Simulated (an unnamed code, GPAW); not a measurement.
# NaHgF3 (model structure): convergence and level of theory in optics, part 2 of 2

Settings are changed, step by step, from a base run on NaHgF3 (model structure). The cell was made here by substitution or stacking, whether or not such a phase is known. It was built so: All Cd replaced by Hg and K replaced by Na in the Pm-3m structure of KCdF3. The cell is first relaxed with the unnamed code.

GPAW 26.7.0; DFT, PBE, plane-wave PAW (GPAW data sets), scalar-relativistic, RPA, optical limit.

So far, electronic dielectric constant ε∞, mean over x, y and z (by symmetry where fewer were run): step 5 (dielectric function, RPA) 2.64.

### 7. Tetrahedron sum (continued)

The Im ε has structure finer than the step of the table below, so its rows give means over 1 eV, whole bins alone (the curve runs from 0 to 24.7 eV). Peaks (eV: height): base run 4.0: 3.54, 4.7: 2.51, 8.2: 1.11, 11.7: 1.19; tetrahedron sum 4.2: 3.19, 8.2: 1.21, 12.3: 1.11.

The runs together. Im ε against photon energy; means over each step:

| photon energy (eV) | base run | tetrahedron sum |
| --- | --- | --- |
| 1 | 0.0215 | 0.0197 |
| 2 | 0.0746 | 0.0634 |
| 3 | 0.831 | 0.577 |
| 4 | 2.50 | 2.69 |
| 5 | 1.72 | 1.84 |
| 6 | 0.934 | 0.907 |
| 7 | 0.711 | 0.681 |
| 8 | 0.977 | 1.03 |
| 9 | 0.804 | 0.800 |
| 10 | 0.972 | 1.02 |
| 11 | 0.829 | 0.866 |
| 12 | 1.02 | 1.06 |
| 13 | 1.02 | 1.04 |
| 14 | 0.866 | 0.838 |
| 15 | 0.563 | 0.560 |
| 16 | 0.653 | 0.646 |
| 17 | 0.599 | 0.616 |
| 18 | 0.476 | 0.477 |
| 19 | 0.502 | 0.486 |
| 20 | 0.522 | 0.526 |
| 21 | 0.501 | 0.491 |
| 22 | 0.409 | 0.421 |
| 23 | 0.416 | 0.433 |
| 24 | 0.391 | 0.366 |

ε∞ goes from 2.64 to 2.63.

### 8. ALDA kernel

The adiabatic LDA kernel adds short-range exchange and correlation to the response; in crystals it binds no excitons.

This step: DFT, PBE, plane-wave PAW (GPAW data sets), scalar-relativistic, linear-response TDDFT with the ALDA kernel, optical limit (GPAW 26.7.0).

The input, df.py:

```python
from gpaw.response.df import DielectricFunction

df = DielectricFunction('full.gpw', frequencies={'type': 'nonlinear', 'domega0': 0.03, 'omega2': 8},
                        ecut=50,
                        eta=0.15,
                        nbands=55,
                        txt='df.txt')
for direction in ['x']:
    df.get_dielectric_function(xc='ALDA', direction=direction, filename=f'df_{direction}.csv')
```

Run with:

```sh
$ OMP_NUM_THREADS=1 python df.py
```

Numbers of over 12 decimals in the logs are rounded to 6 here.

The log of the run:

```text
Using integrator: PointIntegrator
NonLinearFrequencyDescriptor(from 0.000 to 91.912 eV, 533 points)
Nonperiodic BCs:  [False False False]
Using integrator: PointIntegrator
NonLinearFrequencyDescriptor(from 0.000 to 91.912 eV, 533 points)
Nonperiodic BCs:  [False False False]

Calculating chi0 body with:
    Ground state adapter containing:
    Number of spins: 1
    Number of kpoints: 216
    Number of irreducible kpoints: 20
    Number of completely occupied states: 23
    Number of partially occupied states: 23

    Linear response parametrization:
    q_c: [0.0, 0.0, 0.0]
[...]
Calculating chi0 optical extensions with:
    Ground state adapter containing:
    Number of spins: 1
    Number of kpoints: 216
    Number of irreducible kpoints: 20
    Number of completely occupied states: 23
    Number of partially occupied states: 23

    Linear response parametrization:
    Number of frequency points: 533
    Planewave cutoff: 50.0
    Number of bands: 55
    Number of planewaves: 81
    Broadening (eta): 0.15
Integrating chi0 head and wings.

Symmetries of q_c:
    Direct symmetries (Uq -> q): 48
    Indirect symmetries (TUq -> q): 0
In total 48 allowed symmetries.

20 groups of equivalent kpoints. 90.740741% reduction.

Integral kind: spectral function wings
```

Read-outs, printed or worked out from the files:

| Property | Result |
| --- | --- |
| electronic dielectric constant ε∞, mean over x, y and z (by symmetry where fewer were run) | 2.666 |

The Im ε has structure finer than the step of the table below, so its rows give means over 0.5 eV, whole bins alone (the curve runs from 0 to 24.7 eV). Peaks (eV: height): base run 4.02: 3.54, 4.70: 2.51, 8.21: 1.11, 11.71: 1.19; ALDA kernel 4.02: 3.55, 4.70: 2.52, 8.21: 1.15, 11.71: 1.25.

The runs together. The Im ε by photon energy; means over each step:

| photon energy (eV) | base run | ALDA kernel |
| --- | --- | --- |
| 0.5 | 0.00946 | 0.00954 |
| 1.0 | 0.0209 | 0.0211 |
| 1.5 | 0.0376 | 0.0380 |
| 2.0 | 0.0687 | 0.0693 |
| 2.5 | 0.162 | 0.164 |
| 3.0 | 0.629 | 0.640 |
| 3.5 | 1.95 | 1.97 |
| 4.0 | 2.99 | 3.00 |
| 4.5 | 2.14 | 2.14 |
| 5.0 | 1.63 | 1.63 |
| 5.5 | 1.18 | 1.17 |
| 6.0 | 0.953 | 0.949 |
| 6.5 | 0.727 | 0.719 |
| 7.0 | 0.703 | 0.713 |
| 7.5 | 0.871 | 0.904 |
| 8.0 | 1.02 | 1.07 |
| 8.5 | 0.773 | 0.780 |
| 9.0 | 0.838 | 0.867 |
| 9.5 | 0.904 | 0.953 |
| 10.0 | 0.952 | 1.02 |
| 10.5 | 0.982 | 1.02 |
| 11.0 | 0.764 | 0.797 |
| 11.5 | 1.01 | 1.07 |
| 12.0 | 0.991 | 1.05 |
| 12.5 | 0.994 | 1.06 |
| 13.0 | 0.970 | 1.02 |
| 13.5 | 1.08 | 1.14 |
| 14.0 | 0.880 | 0.921 |
| 14.5 | 0.629 | 0.672 |
| 15.0 | 0.575 | 0.618 |
| 15.5 | 0.497 | 0.544 |
| 16.0 | 0.680 | 0.748 |
| 16.5 | 0.712 | 0.762 |
| 17.0 | 0.574 | 0.609 |
| 17.5 | 0.571 | 0.592 |
| 18.0 | 0.466 | 0.477 |
| 18.5 | 0.421 | 0.453 |
| 19.0 | 0.504 | 0.537 |
| 19.5 | 0.542 | 0.572 |
| 20.0 | 0.481 | 0.516 |
| 20.5 | 0.605 | 0.627 |
| 21.0 | 0.495 | 0.494 |
| 21.5 | 0.398 | 0.405 |
| 22.0 | 0.405 | 0.418 |
| 22.5 | 0.450 | 0.463 |
| 23.0 | 0.417 | 0.416 |
| 23.5 | 0.373 | 0.385 |
| 24.0 | 0.395 | 0.407 |

ε∞ goes from 2.64 to 2.67.

### 9. The ladder

The runs compared:

| no. | run | electronic dielectric constant ε∞, mean over x, y and z (by symmetry where fewer were run) |
| --- | --- | --- |
| 1 | dielectric function, RPA | 2.638 |
| 2 | scissors of 2 eV | 2.242 |
| 3 | tetrahedron sum | 2.628 |
| 4 | ALDA kernel | 2.666 |

### 10. Outcome

| Item | Value |
| --- | --- |
| electronic dielectric constant ε∞, mean over x, y and z (by symmetry where fewer were run) (RPA) | 2.64 |

What this shows: ε∞ moves most in “scissors of 2 eV” (-15 %) and “ALDA kernel” (+1 %). It changes by under 1 % in “tetrahedron sum”. On the mesh the gap is 0.49 eV and the least direct gap 2.91 eV, so on this mesh the band edges lie at different points. Across the runs of step 9 the electronic dielectric constant ε∞, mean over x, y and z (by symmetry where fewer were run) runs from 2.24 (scissors of 2 eV) to 2.67 (ALDA kernel). In the base spectrum excitons and phonon-assisted transitions are missing; PBE gaps are as a rule too small, which pulls the onset down and ε∞ up, while the missing spin-orbit coupling works the other way with such heavy atoms. Spin-orbit coupling is left out although heavy atoms are present. The curves end at 25 eV, about where the summed bands run out. The cell grew by 47 % in the relaxation, which can come from the guessed start or, where layers or molecules are weakly bound, from the missing dispersion term; a larger cell lowers ε. In this version of GPAW the matrix elements of the optical limit are incomplete, which can lower ε − 1 by up to a tenth where first-row anions or d states rule, and shift it by more in d metals. In the base run the sum runs over mesh points 0.23 Å⁻¹ apart with no interpolation, so peaks are partly noise of the mesh and static values carry its error.

[Machine, clock and banner lines and Python warnings are left out of the logs.]

[Logs are printed without paths, hosts, clocks, repeated set-up lines and the standing remarks that a program may print on its own settings, such as how far it seeks lower states.]

[Hosts, paths, dates, database ids (printed as entryN), source tags and the programs' standing remarks are cut or masked in the printed files.]
